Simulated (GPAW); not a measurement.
## S K ELNES/XANES of NaTiS2 (P-3m1) from DFT

Aim: the near-edge shape at the S K edge of NaTiS2 (P-3m1), and what the core hole does to it.

Calculated with GPAW 26.7.0; X-ray absorption from dipole matrix elements to empty bands, plane-wave PAW LDA.

Most raw output is cut from this account.

## Step 1: The starting structure

The structure is trigonal, space group P-3m1 (No. 164). The conventional cell has a = 3.557 Å, b = 3.557 Å, c = 6.721 Å, α = 90.00°, β = 90.00°, γ = 120.00°. Nearest to Ti lie 6 S at 2.50 Å. Nearest to S lie 3 Ti at 2.50 Å and 3 Na at 2.83 Å. Nearest to Na lie 6 S at 2.83 Å. Farther neighbours and most contacts between anions are not listed.

As a file:

```xyz
4
Lattice="3.5574 0.0000 0.0000 -1.7787 3.0808 0.0000 0.0000 0.0000 6.7208" Properties=species:S:1:pos:R:3 pbc="T T T"
Ti    0.0000    0.0000    0.0000
S     0.0000    2.0539    1.4185
S     1.7787    1.0269    5.3023
Na    0.0000    0.0000    3.3604
```

## Step 2: Ground state of the crystal

The ground state comes first: it tells whether the system has a gap, which decides how the excited electron is treated.

Input file scf.py:

```python
import numpy as np
from ase import Atoms
from ase.parallel import parprint, paropen
from gpaw import GPAW, PW, FermiDirac, Mixer, MixerDif, setup_paths
from gpaw.test import gen
setup_paths.insert(0, '.')
gen('S', name='nch1s', xcname='LDA', corehole=(1, 0, 0), write_xml=True)
from gpaw.mpi import world
world.barrier()

atoms = Atoms('TiS2Na',
    cell=[[3.55738217, 0, 0],
     [-1.77869109, 3.08078333, 0],
     [0, 0, 6.72081712]],
    scaled_positions=[[0, 0, 0],
     [0.33333333, 0.66666667, 0.21105754],
     [0.66666667, 0.33333333, 0.78894246],
     [0, 0, 0.5]],
    pbc=True)
atoms.calc = calc = GPAW(legacy_gpaw=True, mode=PW(500), xc='LDA', setups={1: 'nch1s'},
    kpts={'size': (8, 8, 4), 'gamma': True}, occupations=FermiDirac(0.05),
    charge=0, mixer=Mixer(0.1, 5, 50), maxiter=150,
    convergence={'density': 0.0001}, txt='scf.txt')
energy = atoms.get_potential_energy() + calc.get_reference_energy()
ef = calc.get_fermi_level()
out = dict(energy=energy, fermi=ef, forces=atoms.get_forces().tolist())
parprint(f'all-electron energy {energy:.4f} eV, Fermi level {ef:.4f} eV')
ev = np.array([[calc.get_eigenvalues(k, s) for k in range(len(calc.get_ibz_k_points()))] for s in range(calc.get_number_of_spins())])
out['homo'], out['lumo'], out['counts'] = ev[ev < ef].max(), ev[ev > ef].min(), sorted(set((ev < ef).sum((0, 2)).tolist()))
out['filled'] = (ev[:, 0] < ef).sum(1).tolist()
import json
with paropen('out.json', 'w') as f:
    json.dump(out, f)
```

Started as:

```bash
> OMP_NUM_THREADS=1 mpirun -n 4 gpaw python scf.py
```

Wall time 21 s (4 MPI ranks of Arm Neoverse V2, shared host); peak memory 0.23 GiB; 85 s of CPU time.

The mesh shows no gap, so the system is treated as a metal and the core electron is put at the Fermi level (neutral cell).

## Step 3: Spectrum without a core hole, S atom 2

This cheap baseline ignores the attraction of the hole: it shows the absorber's empty states as they are in the ground state. The data set with a hole of occupation 0 only carries the core orbital.

The absorber has 3 Ti at 2.50 Å and 3 Na at 2.83 Å (distorted trigonal prismatic, site symmetry 3m).

Input file xas.py:

```python
import numpy as np
from ase import Atoms
from ase.parallel import parprint, paropen
from gpaw import GPAW, PW, FermiDirac, Mixer, MixerDif, setup_paths
from gpaw.test import gen
setup_paths.insert(0, '.')
gen('S', name='nch1s', xcname='LDA', corehole=(1, 0, 0), write_xml=True)
from gpaw.mpi import world
world.barrier()

atoms = Atoms('TiS2Na',
    cell=[[3.55738217, 0, 0],
     [-1.77869109, 3.08078333, 0],
     [0, 0, 6.72081712]],
    scaled_positions=[[0, 0, 0],
     [0.33333333, 0.66666667, 0.21105754],
     [0.66666667, 0.33333333, 0.78894246],
     [0, 0, 0.5]],
    pbc=True)
atoms.calc = calc = GPAW(legacy_gpaw=True, mode=PW(500), xc='LDA', setups={1: 'nch1s'},
    kpts={'size': (11, 11, 5), 'gamma': True}, occupations=FermiDirac(0.1),
    charge=0, mixer=Mixer(0.1, 5, 50), maxiter=150,
    convergence={'density': 0.0001}, txt='scf.txt')
energy = atoms.get_potential_energy() + calc.get_reference_energy()
ef = calc.get_fermi_level()
out = dict(energy=energy, fermi=ef, forces=atoms.get_forces().tolist())
parprint(f'all-electron energy {energy:.4f} eV, Fermi level {ef:.4f} eV')
ev = np.array([[calc.get_eigenvalues(k, s) for k in range(len(calc.get_ibz_k_points()))] for s in range(calc.get_number_of_spins())])
out['homo'], out['lumo'], out['counts'] = ev[ev < ef].max(), ev[ev > ef].min(), sorted(set((ev < ef).sum((0, 2)).tolist()))
out['filled'] = (ev[:, 0] < ef).sum(1).tolist()

from ase.units import Ha
from gpaw.xas import dipole_matrix_elements
nb = int(calc.get_number_of_electrons() / 2) + 52
top, nb = nb, nb + 8 + nb // 12
nscf = calc.fixed_density(kpts={'size': (10, 10, 5), 'gamma': True}, nbands=nb,
    convergence={'bands': top, 'eigenstates': 1e-5}, maxiter=60, txt='nscf.txt')
cell = atoms.cell.array
ops = [cell.T @ U.T @ np.linalg.inv(cell.T) for U in nscf.wfs.kd.symmetry.op_scc]
E = np.arange(-25, 34, 0.1)
fwhm = np.interp(E, [4, 25], [0.9, 3.5])
Y, X, zero, highest = 0, 0, 1e9, 1e9
for spin in range(nscf.get_number_of_spins()):
    wfs = nscf.wfs
    A = dipole_matrix_elements(wfs.setups[1])
    eps = np.zeros((wfs.kd.nibzkpts, nb))
    d = np.zeros((3, A.shape[1], wfs.kd.nibzkpts, nb), complex)
    for kpt in wfs.kpt_u:
        if kpt.s == spin and 1 in kpt.P_ani:
            eps[kpt.k] = kpt.eps_n * Ha
            d[:, :, kpt.k] = (kpt.weight * wfs.nspins / 2) ** 0.5 * np.inner(A, kpt.P_ani[1])
    world.sum(eps)
    world.sum(d)
    T = np.einsum('amkn,bmkn->abkn', d, d.conj()).real
    T = sum(np.einsum('ai,ijkn,bj->abkn', R, T, R) for R in ops) / len(ops)
    empty = eps > ef
    zero, highest = min(zero, eps[empty].min()), min(highest, eps[:, top - 1].min())
    lines = [(eps, T, empty)] if spin == 0 else lines + [(eps, T, empty)]
for eps, T, empty in lines:
    f = np.einsum('aakn->akn', T).reshape(3, -1)
    x = eps.ravel() - zero
    w = np.interp(x, E, fwhm) / 2.35482
    g = np.exp(-0.5 * ((E[:, None] - x) / w) ** 2) / (w * (2 * np.pi) ** 0.5)
    Y = Y + (f * empty.ravel()) @ g.T
    X = X + (f * ~empty.ravel()) @ g.T
out.update(E=E.round(2).tolist(), xas=Y.tolist(), xes=X.tolist(), zero=zero, valid=highest - zero, nk=len(eps), nb=nb)
for i in range(0, len(E), 10):
    parprint(f'{E[i]:7.2f}', *(f'{v:10.3e}' for v in Y[:, i]))
import json
with paropen('out.json', 'w') as f:
    json.dump(out, f)
```

Started as:

```bash
> OMP_NUM_THREADS=1 mpirun -n 4 gpaw python xas.py
```

The job ended after 2.1 min (4 MPI ranks; peak memory 0.66 GiB).

The S K spectrum, S atom 2, no core hole (energy from the lowest empty level; intensity scaled to a mean of 1 over the first 20 eV; polarised curves are means over the symmetry-equivalent atoms):

```tsv
E (eV)	isotropic	ε ⊥ c	ε ∥ c
-2.0	0.00	0.00	0.00
-1.5	0.00	0.00	0.00
-1.0	0.00	0.00	0.00
-0.5	0.06	0.06	0.07
0.0	0.40	0.41	0.36
0.5	0.85	0.95	0.67
1.0	0.84	0.94	0.66
1.5	0.68	0.81	0.41
2.0	1.33	1.67	0.65
2.5	1.61	1.90	1.03
3.0	0.70	0.69	0.73
3.5	0.26	0.16	0.46
4.0	0.56	0.30	1.09
4.5	0.92	0.47	1.82
5.0	0.90	0.54	1.63
5.5	0.86	0.66	1.26
6.0	0.91	0.81	1.10
6.5	0.97	0.96	0.98
7.0	1.09	1.16	0.93
7.5	1.24	1.40	0.92
8.0	1.38	1.59	0.97
8.5	1.48	1.69	1.05
9.0	1.50	1.70	1.09
9.5	1.43	1.61	1.08
10.0	1.30	1.45	1.00
10.5	1.16	1.28	0.92
11.0	1.06	1.13	0.91
11.5	1.00	1.00	1.01
12.0	1.01	0.92	1.20
12.5	1.06	0.88	1.43
13.0	1.13	0.88	1.62
13.5	1.14	0.88	1.66
14.0	1.09	0.88	1.50
14.5	1.00	0.90	1.21
15.0	0.92	0.91	0.94
15.5	0.86	0.92	0.75
16.0	0.83	0.91	0.68
16.5	0.82	0.89	0.67
17.0	0.83	0.88	0.72
17.5	0.85	0.88	0.78
18.0	0.87	0.88	0.86
18.5	0.90	0.89	0.92
19.0	0.92	0.91	0.96
19.5	0.95	0.94	0.96
20.0	0.96	0.97	0.95
20.5	0.97	0.98	0.93
21.0	0.95	0.97	0.92
21.5	0.93	0.93	0.91
22.0	0.88	0.87	0.90
22.5	0.83	0.81	0.89
23.0	0.79	0.75	0.86
23.5	0.75	0.71	0.83
24.0	0.72	0.69	0.78
24.5	0.70	0.68	0.73
25.0	0.69	0.69	0.70
25.5	0.69	0.70	0.67
26.0	0.70	0.71	0.66
26.5	0.69	0.71	0.65
27.0	0.69	0.71	0.65
27.5	0.68	0.70	0.65
28.0	0.67	0.68	0.64
28.5	0.65	0.66	0.63
29.0	0.64	0.65	0.62
29.5	0.63	0.64	0.62
30.0	0.64	0.65	0.62
30.5	0.66	0.68	0.63
31.0	0.70	0.72	0.65
31.5	0.76	0.79	0.69
32.0	0.84	0.88	0.74
```

Main maxima below 24 eV (height): 0.7 eV (0.92), 2.4 eV (1.67), 4.7 eV (0.95), 8.9 eV (1.50), 13.3 eV (1.14) and 20.4 eV (0.97). A K edge sees empty p states; the first features are S p mixed into the empty d states of the Ti neighbours, and the broad ones above probably into the cations' higher empty bands.

The same matrix elements for filled bands give the S K emission of S atom 2 (ground-state approximation; energy from the lowest empty level, largest value 1):

```tsv
E (eV)	emission
-24.00	0.00
-23.25	0.00
-22.50	0.00
-21.75	0.00
-21.00	0.00
-20.25	0.00
-19.50	0.00
-18.75	0.00
-18.00	0.00
-17.25	0.00
-16.50	0.00
-15.75	0.00
-15.00	0.00
-14.25	0.00
-13.50	0.00
-12.75	0.00
-12.00	0.00
-11.25	0.00
-10.50	0.00
-9.75	0.00
-9.00	0.00
-8.25	0.00
-7.50	0.00
-6.75	0.00
-6.00	0.11
-5.25	0.49
-4.50	0.53
-3.75	0.85
-3.00	0.91
-2.25	0.51
-1.50	0.13
-0.75	0.03
0.00	0.03
0.75	0.00
1.50	0.00
2.25	0.00
3.00	0.00
```

Emission maxima: -3.4 eV (1.00).

## Step 4: Reference energy of the supercell

The photon energy needs a difference of total energies, so the cell and mesh of the coming hole run are first run without a hole.

Edit scf.py of step 2 so:

```diff
@@ -10,13 +10,25 @@
 
-atoms = Atoms('TiS2Na',
-    cell=[[3.55738217, 0, 0],
-     [-1.77869109, 3.08078333, 0],
-     [0, 0, 6.72081712]],
+atoms = Atoms('Ti4S8Na4',
+    cell=[[0, 0, 6.72081712],
+     [7.11476435, 0, 0],
+     [-3.55738217, 6.16156667, 0]],
     scaled_positions=[[0, 0, 0],
-     [0.33333333, 0.66666667, 0.21105754],
-     [0.66666667, 0.33333333, 0.78894246],
-     [0, 0, 0.5]],
+     [0, 0, 0.5],
+     [0, 0.5, 0],
+     [0, 0.5, 0.5],
+     [0.21105754, 0.16666667, 0.33333333],
+     [0.21105754, 0.16666667, 0.83333333],
+     [0.21105754, 0.66666667, 0.33333333],
+     [0.21105754, 0.66666667, 0.83333333],
+     [0.78894246, 0.33333333, 0.16666667],
+     [0.78894246, 0.33333333, 0.66666667],
+     [0.78894246, 0.83333333, 0.16666667],
+     [0.78894246, 0.83333333, 0.66666667],
+     [0.5, 0, 0],
+     [0.5, 0, 0.5],
+     [0.5, 0.5, 0],
+     [0.5, 0.5, 0.5]],
     pbc=True)
-atoms.calc = calc = GPAW(legacy_gpaw=True, mode=PW(500), xc='LDA', setups={1: 'nch1s'},
-    kpts={'size': (8, 8, 4), 'gamma': True}, occupations=FermiDirac(0.05),
+atoms.calc = calc = GPAW(legacy_gpaw=True, mode=PW(500), xc='LDA', setups={4: 'nch1s'},
+    kpts={'size': (4, 4, 4), 'gamma': True}, occupations=FermiDirac(0.1),
     charge=0, mixer=Mixer(0.1, 5, 50), maxiter=150,
```

Started as:

```bash
> OMP_NUM_THREADS=1 mpirun -n 4 gpaw python scf.py
```

Elapsed: 2.3 min, on 4 MPI ranks; peak memory 0.46 GiB; 9.3 min of CPU time.

Reference energy: -196983.045 eV with the cores included.

## Step 5: Spectrum with XCH, S atom 2

The holes are 6.7 Å apart. In GPAW the data set carries the hole's charge, so charge=0 means a charged cell and charge=-1 a neutral one. The excited electron is kept in the cell, where it fills the lowest empty states and screens the hole. After the field has converged, empty bands are computed with the density fixed and the dipole matrix elements are summed.

Edit xas.py of step 3 so:

```diff
@@ -6,3 +6,3 @@
 setup_paths.insert(0, '.')
-gen('S', name='nch1s', xcname='LDA', corehole=(1, 0, 0), write_xml=True)
+gen('S', name='fch1s', xcname='LDA', corehole=(1, 0, 1), write_xml=True)
 from gpaw.mpi import world
@@ -10,14 +10,26 @@
 
-atoms = Atoms('TiS2Na',
-    cell=[[3.55738217, 0, 0],
-     [-1.77869109, 3.08078333, 0],
-     [0, 0, 6.72081712]],
+atoms = Atoms('Ti4S8Na4',
+    cell=[[0, 0, 6.72081712],
+     [7.11476435, 0, 0],
+     [-3.55738217, 6.16156667, 0]],
     scaled_positions=[[0, 0, 0],
-     [0.33333333, 0.66666667, 0.21105754],
-     [0.66666667, 0.33333333, 0.78894246],
-     [0, 0, 0.5]],
+     [0, 0, 0.5],
+     [0, 0.5, 0],
+     [0, 0.5, 0.5],
+     [0.21105754, 0.16666667, 0.33333333],
+     [0.21105754, 0.16666667, 0.83333333],
+     [0.21105754, 0.66666667, 0.33333333],
+     [0.21105754, 0.66666667, 0.83333333],
+     [0.78894246, 0.33333333, 0.16666667],
+     [0.78894246, 0.33333333, 0.66666667],
+     [0.78894246, 0.83333333, 0.16666667],
+     [0.78894246, 0.83333333, 0.66666667],
+     [0.5, 0, 0],
+     [0.5, 0, 0.5],
+     [0.5, 0.5, 0],
+     [0.5, 0.5, 0.5]],
     pbc=True)
-atoms.calc = calc = GPAW(legacy_gpaw=True, mode=PW(500), xc='LDA', setups={1: 'nch1s'},
-    kpts={'size': (11, 11, 5), 'gamma': True}, occupations=FermiDirac(0.1),
-    charge=0, mixer=Mixer(0.1, 5, 50), maxiter=150,
+atoms.calc = calc = GPAW(legacy_gpaw=True, mode=PW(500), xc='LDA', setups={4: 'fch1s'},
+    kpts={'size': (4, 4, 4), 'gamma': True}, occupations=FermiDirac(0.1),
+    charge=-1, mixer=Mixer(0.1, 5, 50), maxiter=150,
     convergence={'density': 0.0001}, txt='scf.txt')
@@ -33,5 +45,5 @@
 from gpaw.xas import dipole_matrix_elements
-nb = int(calc.get_number_of_electrons() / 2) + 52
+nb = int(calc.get_number_of_electrons() / 2) + 198
 top, nb = nb, nb + 8 + nb // 12
-nscf = calc.fixed_density(kpts={'size': (10, 10, 5), 'gamma': True}, nbands=nb,
+nscf = calc.fixed_density(kpts={'size': (5, 5, 5), 'gamma': True}, nbands=nb,
     convergence={'bands': top, 'eigenstates': 1e-5}, maxiter=60, txt='nscf.txt')
@@ -39,3 +51,3 @@
 ops = [cell.T @ U.T @ np.linalg.inv(cell.T) for U in nscf.wfs.kd.symmetry.op_scc]
-E = np.arange(-25, 34, 0.1)
+E = np.arange(-6, 34, 0.1)
 fwhm = np.interp(E, [4, 25], [0.9, 3.5])
@@ -44,3 +56,3 @@
     wfs = nscf.wfs
-    A = dipole_matrix_elements(wfs.setups[1])
+    A = dipole_matrix_elements(wfs.setups[4])
     eps = np.zeros((wfs.kd.nibzkpts, nb))
@@ -48,5 +60,5 @@
     for kpt in wfs.kpt_u:
-        if kpt.s == spin and 1 in kpt.P_ani:
+        if kpt.s == spin and 4 in kpt.P_ani:
             eps[kpt.k] = kpt.eps_n * Ha
-            d[:, :, kpt.k] = (kpt.weight * wfs.nspins / 2) ** 0.5 * np.inner(A, kpt.P_ani[1])
+            d[:, :, kpt.k] = (kpt.weight * wfs.nspins / 2) ** 0.5 * np.inner(A, kpt.P_ani[4])
     world.sum(eps)
```

Started as:

```bash
> OMP_NUM_THREADS=1 mpirun -n 4 gpaw python xas.py
```

Run time: 20 min. Hardware: 4 MPI ranks; peak memory 1.3 GiB.

The S K spectrum, S atom 2, excited-electron core hole (neutral cell) (energy from the lowest empty level; intensity scaled to a mean of 1 over the first 20 eV; polarised curves are means over the symmetry-equivalent atoms):

```tsv
E (eV)	isotropic	ε ⊥ c	ε ∥ c
-2.0	0.00	0.00	0.00
-1.4	0.00	0.00	0.00
-0.8	0.01	0.01	0.01
-0.2	0.24	0.27	0.20
0.4	0.72	0.81	0.53
1.0	0.69	0.78	0.51
1.6	0.98	1.20	0.54
2.2	1.29	1.41	1.05
2.8	0.56	0.42	0.83
3.4	0.58	0.25	1.24
4.0	1.10	0.59	2.13
4.6	1.01	0.80	1.45
5.2	1.08	1.03	1.17
5.8	1.20	1.28	1.02
6.4	1.20	1.35	0.91
7.0	1.26	1.45	0.87
7.6	1.40	1.63	0.95
8.2	1.52	1.75	1.07
8.8	1.48	1.66	1.11
9.4	1.31	1.43	1.06
10.0	1.12	1.18	1.01
10.6	1.00	0.96	1.09
11.2	0.95	0.79	1.28
11.8	0.97	0.71	1.48
12.4	1.00	0.72	1.57
13.0	0.99	0.77	1.44
13.6	0.93	0.83	1.13
14.2	0.87	0.88	0.84
14.8	0.83	0.91	0.66
15.4	0.81	0.91	0.62
16.0	0.81	0.89	0.65
16.6	0.82	0.87	0.73
17.2	0.85	0.86	0.82
17.8	0.88	0.88	0.90
18.4	0.92	0.91	0.95
19.0	0.95	0.96	0.95
19.6	0.97	0.99	0.92
20.2	0.96	0.99	0.90
20.8	0.92	0.93	0.89
21.4	0.86	0.85	0.88
22.0	0.80	0.77	0.87
22.6	0.76	0.72	0.83
23.2	0.73	0.70	0.79
23.8	0.72	0.70	0.74
24.4	0.71	0.72	0.70
25.0	0.72	0.74	0.68
25.6	0.72	0.75	0.67
26.2	0.73	0.75	0.68
26.8	0.72	0.74	0.68
27.4	0.71	0.72	0.69
28.0	0.71	0.71	0.69
28.6	0.71	0.72	0.70
29.2	0.74	0.75	0.72
29.8	0.80	0.82	0.75
30.4	0.89	0.93	0.79
31.0	1.00	1.07	0.86
31.6	1.12	1.22	0.93
```

Main maxima below 24 eV (height): 0.6 eV (0.77), 2.0 eV (1.35), 4.1 eV (1.12), 8.4 eV (1.53), 12.6 eV (1.00) and 19.7 eV (0.97). 

The total-energy difference is 2473.58 eV. One term is added: -16.82 eV, since the hole is spin-paired here and a spin-polarised one costs that much less in the free atom (computed apart). The photon energy is then 2456.76 eV. The functional leaves an error in such absolute values: in the free atom LDA prices this hole 9.1 eV below PBE (computed apart), and PBE is itself good to a few eV.

## Step 6: Reference energy of the supercell

The cell and mesh change for the next run, so it gets a reference energy of its own.

Input file scf.py:

```python
import numpy as np
from ase import Atoms
from ase.parallel import parprint, paropen
from gpaw import GPAW, PW, FermiDirac, Mixer, MixerDif, setup_paths
from gpaw.test import gen
setup_paths.insert(0, '.')
gen('S', name='nch1s', xcname='LDA', corehole=(1, 0, 0), write_xml=True)
from gpaw.mpi import world
world.barrier()

atoms = Atoms('Ti2S4Na2',
    cell=[[3.55738217, 0, 0],
     [-1.77869109, 3.08078333, 0],
     [0, 0, 13.44163425]],
    scaled_positions=[[0, 0, 0],
     [0, 0, 0.5],
     [0.33333333, 0.66666667, 0.10552877],
     [0.33333333, 0.66666667, 0.60552877],
     [0.66666667, 0.33333333, 0.39447123],
     [0.66666667, 0.33333333, 0.89447123],
     [0, 0, 0.25],
     [0, 0, 0.75]],
    pbc=True)
atoms.calc = calc = GPAW(legacy_gpaw=True, mode=PW(500), xc='LDA', setups={2: 'nch1s'},
    kpts={'size': (8, 8, 2), 'gamma': True}, occupations=FermiDirac(0.1),
    charge=0, mixer=Mixer(0.1, 5, 50), maxiter=150,
    convergence={'density': 0.0001}, txt='scf.txt')
energy = atoms.get_potential_energy() + calc.get_reference_energy()
ef = calc.get_fermi_level()
out = dict(energy=energy, fermi=ef, forces=atoms.get_forces().tolist())
parprint(f'all-electron energy {energy:.4f} eV, Fermi level {ef:.4f} eV')
ev = np.array([[calc.get_eigenvalues(k, s) for k in range(len(calc.get_ibz_k_points()))] for s in range(calc.get_number_of_spins())])
out['homo'], out['lumo'], out['counts'] = ev[ev < ef].max(), ev[ev > ef].min(), sorted(set((ev < ef).sum((0, 2)).tolist()))
out['filled'] = (ev[:, 0] < ef).sum(1).tolist()
import json
with paropen('out.json', 'w') as f:
    json.dump(out, f)
```

Started as:

```bash
> OMP_NUM_THREADS=1 mpirun -n 4 gpaw python scf.py
```

Run time: 43 s. Hardware: 4 MPI ranks; peak memory 0.29 GiB; 2.9 min of CPU time.

(Continued in part 2 of 2.)

[Logs are printed without paths, hosts, clocks, repeated set-up lines and the standing remarks that a program may print on its own settings, such as how far it seeks lower states.]

[Hosts, paths, dates, database ids (printed as entryN), source tags and the programs' standing remarks are cut or masked in the printed files.]

[Lists of maxima count a maximum above −3 eV only where it reaches 4 % of the highest in the window and stands out from its surroundings by 2 % of it (1.5 % where it reaches 55 %); shoulders and weaker maxima are passed over, and of the rest the first, up to two pre-edge ones and the few strongest are named.]
